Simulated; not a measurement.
# The substitutional impurity Ir_Mo in Na2MoO4 (Fd-3m) at charge −1, part 2 of 2

One charge state (−1) of a substitutional impurity in Na2MoO4 (Fd-3m), run in a cell of 56 host atoms with 1 Mo taken out and 1 Ir put in.

Plane-wave PAW DFT, PBEsol; relaxation and single points of a defect supercell at fixed charge in a uniform background.

So far: The structure; Relaxation, PBEsol.

### Step 3. Single point

Level of this step: plane-wave PAW DFT, PBEsol; single point of a charged defect supercell on the structure relaxed with PBEsol.

The relaxed structure is kept and the sampling changed to a 2×2×2 shifted mesh. This run also reports how far each state near the gap is spread.

The sampling is now a 2×2×2 shifted mesh.

Input file qm1.point/input.yaml:

```yaml
crystal:
  checkpoint: "../qm1.relax.run"
  host: checkpoint
total_charge: -1
basis:
  ecutwfc: 420
  xc_grid: 2
hamiltonian:
  xc: pbesol
kpoints:
  mp_grid: { grid: [2, 2, 2], shift: [0.5, 0.5, 0.5] }
scf:
  occupations: { method: fermi_dirac, width: 0.01 }
  max_iter: 80
output:
  forces: true
  eigenvalues: true
  charged_corrections:
    epsilon: 2.94
    static_epsilon: 6.43
    defect_position: [0.5, 0.5, 0.5]
  eigenstates: { localisation: true }
  populations: true
  band_densities: [{ bands: [v1, v1] }, { bands: [c1, c1] }]
  write_density: true
  write_potential: true
  volumetric_format: npy
checkpoint:
  read: "../qm1.relax.run"
  write: "../qm1.point.run"
  compress: false
  write_wavefunctions: false
  write_every: 100000
```

Command:

```console
dft run input.yaml --threads 4 --pin off --max-ram 7536MiB --backend cpu --events-out ev --progress --plain --runs-dir out
```

Numbers of over 12 decimals in the logs are rounded to 6 here.

Log:

```text
[...]
crystal.checkpoint: the structure is that of <dir>, a `relax` run, at its step 5: its result, under pbesol at a charge of -1 e; 56 atoms read, 0 with a starting moment; crystal.structure_sha256 for this input is
[...]
Crystal: 56 atoms, lattice volume = 750.032 Å³
Basis set: ecut = 420 eV, 14771 PW (Γ), exchange–correlation on 128×128×128 points (8 copies of the dense FFT grid, shifted against one another)
Bands: 282, of which v1, the nominal top of the filled ones, is band 226 counted from 1 (225 counted from 0)
Symmetry: 1 space group operations
[...]
k-points: 4 of 8 (time reversal used)
[...]
Stability of the state it starts from, as read at its close in the unpolarized treatment: not read negative (Ritz values of 1 − χ₀K, real part plus size of imaginary part, from 1.1 to 1.2, by its mixing steps under no symmetry)
[...]
iter 1 solved again at ethr=9.05e-8 eV; its pass at ethr=3.10e-3 eV (dr2=4.09e-4 eV) is discarded
[...]
SCF iter   6: F=-87661.843581 eV  HF=-87661.843581 eV  |F-HF|=4.63e-9  |Δ(HF+E_count)|=   1.76e-8  Δρ=2.63e-6  dr2=6.62e-8  ethr=2.21e-11  ⟨swp⟩=7.0  Hψ=5672  notcnv=0
SCF 1 converged in 6 iterations: F = -87661.843581 eV  dr2 = 6.62e-8
[...]
SCF converged after 6 iterations
Free energy (F): -87661.843581 eV
[...]
Internal energy: -87661.843581 eV  (E = F + TS)
E sigma→0 (E₀):  -87661.843581 eV
Fermi energy:    8.095509 eV
[...]
--- Forces (eV/Å), atoms counted from 1 ---
  atom   1  Na    -0.00113446    -0.00077873    -0.00033953
  atom   2  Na    -0.00219883    -0.00049231    -0.00028780
  [... 2 atoms left out ...]
  atom   5  Na     0.00018455     0.00214556     0.00057293
  [... 1 atom left out ...]
  atom   7  Na    -0.00093867     0.00058809     0.00174695
  [... 2 atoms left out ...]
  atom  10  Na     0.00019218     0.00291870    -0.00100362
  [... 3 atoms left out ...]
  atom  14  Na     0.00046143    -0.00045157     0.00275064
  [... 5 atoms left out ...]
  atom  20  Ir     0.01080224     0.00752852     0.01748355
  [... 9 atoms left out ...]
  atom  30  O      0.00428205    -0.00255184    -0.00352065
  [... 5 atoms left out ...]
  atom  36  O     -0.00184818    -0.00139187     0.00004855
  [... 2 atoms left out ...]
  atom  39  O     -0.00340573     0.00478569    -0.00391897
  [... 9 atoms left out ...]
  atom  49  O     -0.00644485    -0.00635840    -0.00943921
  [... 7 atoms left out ...]
  max |Σ_I F_I| component: 8.65e-5 eV/Å
--- Charged-cell corrections in eV (Makov–Payne, q = -1.000 e, ε = 2.940 of the electrons, 6.430 with the ions) ---
[...]
E_corr1          = +0.764750  (monopole, q²α_M/2εL)
  F Makov-Payne    = n/a  (the rows are of the electrons' constant alone; dft place-levels tells what screens the charge)
[...]
--- Band table (eV) ---
[...]
[... further k-points left out ...]
--- Löwdin populations: 56 sites ---
  site symbol       q [e]
     0     Na      8.2603
     1     Na      8.2649
  [... 2 atoms left out ...]
     4     Na      8.2649
  [... 1 atom left out ...]
     6     Na      8.2649
  [... 2 atoms left out ...]
     9     Na      8.2649
  [... 3 atoms left out ...]
    13     Na      8.2650
  [... 5 atoms left out ...]
    19     Ir     15.3825
  [... 9 atoms left out ...]
    29      O      6.8693
  [... 5 atoms left out ...]
    35      O      6.8684
  [... 2 atoms left out ...]
    38      O      6.8698
  [... 9 atoms left out ...]
    48      O      6.8678
  [... 7 atoms left out ...]
  spilling = 0.004827 (of n_electrons = 452.000000)
--- Band densities, each state counted as filled ---
  window                                       electrons  max residual (eV)  cut levels
  bands: [v1, v1]                               2.000000             1.2e-9           0
  bands: [c1, c1]                               2.000000             8.5e-5           0
```

Run time: 55 s. Hardware: 4 threads of Arm Neoverse V1, shared host; peak memory 3.9 GiB.

Under PBEsol at a 2×2×2 shifted mesh the largest force component on this structure is 0.02 eV/Å.

States next to the filling edge at the first k-point, on the run's own zero (eigenstates.tsv). The participation number counts the atoms that a state is spread over, of 56; bands count from 0.

```csv
spin,band,energy (eV),occupation,participation,largest share on,share
both,220,4.267,2.00,13.1,O36,0.14
both,221,4.775,2.00,3.9,O49,0.33
both,222,4.788,2.00,4.4,O39,0.31
both,223,4.802,2.00,3.9,O39,0.34
both,224,7.610,2.00,3.8,Ir20,0.45
both,225,7.611,2.00,3.8,Ir20,0.45
both,226,8.575,0.00,19.4,Ir20,0.10
both,227,8.606,0.00,14.5,Mo19,0.15
both,228,8.606,0.00,14.5,Mo18,0.19
both,229,8.680,0.00,14.3,Ir20,0.19
both,230,8.681,0.00,14.9,Ir20,0.17
```

Under PBEsol at the first k-point of a 2×2×2 shifted mesh, the highest filled state is spread over 4 of 56 atoms, and the lowest empty one, 0.96 eV above it, is spread over 19 of 56 atoms.

Löwdin populations of the atoms near the centre, and their excess over far atoms of the same element, which can also hold differences between inequivalent host sites (the log counts sites from 0):

```csv
atom,distance from the centre (Å),electrons,excess
Ir20,0.01,15.382,-
O30,1.86,6.869,0.164
O39,1.86,6.870,0.164
O49,1.86,6.868,0.162
O36,1.87,6.868,0.163
Na2,3.71,8.265,0.004
Na14,3.71,8.265,0.005
Na10,3.71,8.265,0.004
```

Smooth density of the highest filled band in the ac plane at fractional y = 0.500, through the centre, with atoms of Mo and Ir within 0.45 Å of it.

Values in units of 1e-1 Å⁻³, 13 rows by 16 columns, each cell a mean:
```
0.0 0.0 0.0 0.0 0.0 0.0 0.0 0.0 0.0 0.0 0.0 0.0 0.0 0.0 0.0 0.0
0.0 0.0 0.0 0.0 0.0 0.0 0.0 0.0 0.0 0.0 0.0 0.0 0.0 0.0 0.0 0.0
0.0 0.0 0.0 0.0 0.0 0.0 0.0 0.0 0.0 0.0 0.0 0.0 0.0 0.0 0.0 0.0
0.0 0.0 0.0 0.0 0.0 0.0 0.0 0.0 0.0 0.0 0.0 0.0 0.0 0.0 0.0 0.0
0.0 0.0 0.0 0.0 0.0 0.1 0.0 0.0 0.0 0.0 0.1 0.1 0.0 0.0 0.0 0.0
0.0 0.0 0.0 0.0 0.0 0.1 0.9 1.1 0.4 1.5 0.2 0.0 0.0 0.0 0.0 0.0
0.0 0.0 0.0 0.0 0.0 0.2 3.5 6.4 3.6 6.3 0.6 0.0 0.0 0.0 0.0 0.0
0.0 0.0 0.0 0.0 0.0 0.0 0.3 0.3 0.1 0.5 0.1 0.0 0.0 0.0 0.0 0.0
0.0 0.0 0.0 0.0 0.0 0.1 0.0 0.0 0.0 0.0 0.0 0.1 0.0 0.0 0.0 0.0
0.0 0.0 0.0 0.0 0.0 0.0 0.0 0.0 0.0 0.0 0.0 0.0 0.0 0.0 0.0 0.0
0.0 0.0 0.0 0.0 0.0 0.0 0.0 0.0 0.0 0.0 0.0 0.0 0.0 0.0 0.0 0.0
0.0 0.0 0.0 0.0 0.0 0.0 0.0 0.0 0.0 0.0 0.0 0.0 0.0 0.0 0.0 0.0
0.0 0.0 0.0 0.0 0.0 0.0 0.0 0.0 0.0 0.0 0.0 0.0 0.0 0.0 0.0 0.0
```
Columns run along a (9.1 Å), rows up along c (9.1 Å). Atoms in or near the plane, at fractional coordinates: Mo at (0.00, 0.00), Ir at (0.50, 0.50).

Smooth density of the lowest empty band in the ac plane at fractional y = 0.500, through the centre, with atoms of Mo and Ir within 0.45 Å of it.

Ten steps, logarithmic in the rise over the least value, from '_' (0.000 Å⁻³) to '@' (0.069 Å⁻³), each cell a mean:
```
@@@@%%++..________________________________--**@@@@
@@%%**--____________________________________==##@@
##++--__............____________..............==**
--::__..::::............................::::..__::
______..::..............____............::::..____
______........______________________..........____
____........__________________________........____
____........________..______..__________......____
______......______..::--..::--::..______......____
________....____..::++**==****==::______....______
________..______..--##@@%%@@%%++::______....______
________..________..==%%@@@@**::________....______
________..________::**@@@@@@%%==..______....______
________....____..--**%%**%%%%++::______....______
______......______::==++::====--..______....______
____........________....__..::..________......____
____........____________________________......____
____..........________________________........____
______..::......__________________............____
..____..::::............................::::..__..
++--....::............________..........::..__::==
%%##++..__........______________........____::**%%
@@@@##==__________________________________::**%%@@
@@@@%%++::________________________________--##@@@@
```
Columns run along a (9.1 Å), rows up along c (9.1 Å). Atoms in or near the plane, at fractional coordinates: Mo at (0.00, 0.00), Ir at (0.50, 0.50).

Valence density in the ac plane at fractional y = 0.500, through the centre, with atoms of Mo and Ir within 0.45 Å of it. It is the smooth field of the valence electrons, not physical close to the nuclei.

Values in e/Å³, 13 rows by 16 columns, each cell a mean:
```
4.5 1.4 0.2 0.1 0.0 0.0 0.0 0.0 0.0 0.0 0.1 0.0 0.0 0.1 0.7 3.5
0.5 0.3 0.2 0.1 0.0 0.1 0.1 0.0 0.0 0.1 0.1 0.1 0.1 0.2 0.3 0.4
0.1 0.1 0.1 0.0 0.0 0.1 0.1 0.0 0.0 0.0 0.1 0.0 0.0 0.1 0.1 0.1
0.0 0.0 0.1 0.0 0.0 0.1 0.1 0.1 0.0 0.1 0.1 0.0 0.0 0.0 0.1 0.0
0.0 0.1 0.1 0.1 0.1 0.1 0.2 0.3 0.3 0.2 0.2 0.1 0.0 0.1 0.1 0.0
0.0 0.0 0.1 0.0 0.0 0.2 0.6 3.2 4.5 1.2 0.3 0.1 0.0 0.1 0.1 0.0
0.0 0.0 0.0 0.0 0.0 0.2 1.3 6.9 8.4 3.0 0.3 0.1 0.0 0.0 0.0 0.0
0.0 0.1 0.1 0.0 0.1 0.2 0.5 1.9 2.7 0.8 0.2 0.1 0.0 0.1 0.1 0.0
0.0 0.1 0.1 0.1 0.1 0.1 0.2 0.2 0.2 0.2 0.1 0.1 0.0 0.1 0.1 0.0
0.0 0.0 0.0 0.0 0.0 0.0 0.1 0.0 0.0 0.0 0.1 0.0 0.0 0.0 0.0 0.0
0.1 0.1 0.1 0.1 0.0 0.1 0.1 0.0 0.0 0.1 0.1 0.1 0.0 0.1 0.1 0.1
1.0 0.5 0.2 0.1 0.0 0.1 0.1 0.0 0.0 0.1 0.1 0.1 0.1 0.2 0.4 0.8
5.6 1.9 0.2 0.1 0.0 0.0 0.0 0.0 0.0 0.0 0.0 0.0 0.0 0.1 0.8 4.6
```
Columns run along a (9.1 Å), rows up along c (9.1 Å). Atoms in or near the plane, at fractional coordinates: Mo at (0.00, 0.00), Ir at (0.50, 0.50).

From the caveats of place-levels on the PBEsol run of this state at a 2×2×2 shifted mesh, each cut to its opening words:

- charge −1: its alignment with the host at atomic sites is doubtful: the mean over the far sites moves by -0.0696 eV from their farther parts to their nearer, more than [...]
- charge −1: its displacements don't fall off away from the defect: farther atoms stand 0.03 Å off the host's places

### Step 4. What came out

```json
{
  "charge": "−1",
  "total moment": "none, the run has no spin polarisation",
  "energy gained in the first finished relaxation of this state as set up": "1.74 eV, from the randomly displaced start",
  "largest displacement from the ideal sites": "0.09 Å",
  "neighbours of Ir20": "O 1.86, O 1.86, O 1.86, O 1.86, Na 3.71, Na 3.71, Na 3.71, Na 3.71, Na 3.71, Na 3.72, Na 3.72, Na 3.72, Na 3.72, Na 3.72 Å",
  "correction by place-levels, image charge and alignment (PBEsol)": "0.29 eV",
  "move of Ir20 off its site": "0.01 Å",
  "highest filled state at the first k-point": "spread over 4 of 56 atoms",
  "lowest empty state at the first k-point": "0.96 eV above it, spread over 19 of 56 atoms"
}
```

**Reading.** At charge −1 the cell relaxes by 1.74 eV from its start (a figure that depends in part on that start) in its first finished relaxation; after the last one (PBEsol) atoms stand up to 0.09 Å from the ideal sites; at the first k-point the highest filled state is spread over 4 of 56 atoms and the lowest empty one lies 0.96 eV above it. place-levels (PBEsol) holds charge −1 at 0 μB (lowest) and 2 μB (0.33 eV over the lowest), and puts (0/−1) at 3.40 eV and (−1/−2) at 4.54 eV (with band filling) above the valence top, with a gap of 4.45 eV. The energy fell by 1.742 eV from the randomly displaced start; against the sites as typed, O49 ends farthest off, by 0.09 Å, once the mean shift is taken out. Against a neutral run at the same places, place-levels reads the difference in charge as narrow (0.98 Å where it is widest against the cell, wide from 1.57 Å); the carrier so read can be that of either run. Keep in mind: PBEsol makes the gap too small and tends to spread out bound carriers; spin–orbit coupling, which can matter with heavy atoms, is left out.

[Logs are printed without paths, hosts, clocks, repeated set-up lines and the standing remarks that a program may print on its own settings, such as how far it seeks lower states.]

[Hosts, paths, dates, database ids (printed as entryN), source tags and the programs' standing remarks are cut or masked in the printed files.]

[A defect's name tells the site on which it was built; relaxed atoms can leave that site.]

[For some hosts the program warned that the k-mesh of the response run may be too coarse for force constants and the static dielectric constant; such warnings are not shown here.]
